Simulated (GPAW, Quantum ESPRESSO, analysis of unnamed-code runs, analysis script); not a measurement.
Entries from a set of simulations; values are calculated unless marked as measured.

## Al2O3 (R-3c):O_i, transition levels from a 80-atom cell (GPAW)

The cell holds 81 atoms: 32 Al and 49 O. Its edges and angles: a = 10.292 Å, b = 10.292 Å, c = 10.292 Å, α = 55.4°, β = 55.4°, γ = 55.4°. It derives from Al2O3 (space group R-3c). Nearest the centre at fractional (0.495, 0.496, 0.009): O81 at 1.06 Å, Al12 at 1.85 Å, Al63 at 1.90 Å, O59 at 2.02 Å, O75 at 2.04 Å, O36 at 2.10 Å, O47 at 2.11 Å, O28 at 2.20 Å. The cell carries charge −1.

```yaml
method: GPAW plane-wave PAW DFT, PBEsol; relaxation of all atoms of a defect supercell at fixed charge in a uniform background (and 2 further levels or steps)
program: GPAW 26.7.0 and analysis script
settings_of_one_run: k points one point (1/4, 1/4, 1/4), mode pw, nbands 204, convergence density: 1e-05, forces: 0.001, cutoff 550 eV, ecut scale 550, twin task dl-ff5b428250301744, cell from relaxed with Quantum ESPRESSO at this level in an earlier run
cost: 4 runs, 1.8 h in all on 4 MPI ranks of Arm Neoverse V1, shared host (the runs of this entry)
notes: The cell carries charge −1 in a uniform background. Runs at charge +1 gave no result, so steps to that charge are missing. Limits: one k-point off the zone centre stands for the whole zone; PBEsol makes the gap too small and tends to spread out bound carriers.
gap_of_the_host: 5.98 eV
level_0_minus_2: 3.11 eV above the valence top
formation_energy_at_charge_0_fermi_level_at_the_valence_top_the_exchanged_atoms_from_their_elements: 3.54 eV
formation_energy_at_charge_minus_1_fermi_level_at_the_valence_top_the_exchanged_atoms_from_their_elements: 6.96 eV
formation_energy_at_charge_minus_2_fermi_level_at_the_valence_top_the_exchanged_atoms_from_their_elements: 9.76 eV
```

With GPAW, O_i has (0/−2) at 3.11 eV above the valence top, in a gap of 5.98 eV (charges −2 to 0 were run). The largest correction, 0.477 eV at charge −2, is 0.908 eV from the point charge and -0.431 eV from the shift.

[Logs are printed without paths, hosts, clocks, repeated set-up lines and the standing remarks that a program may print on its own settings, such as how far it seeks lower states.]

[Hosts, paths, dates, database ids (printed as entryN), source tags and the programs' standing remarks are cut or masked in the printed files.]

[This study's Quantum ESPRESSO runs used version 7.5.]
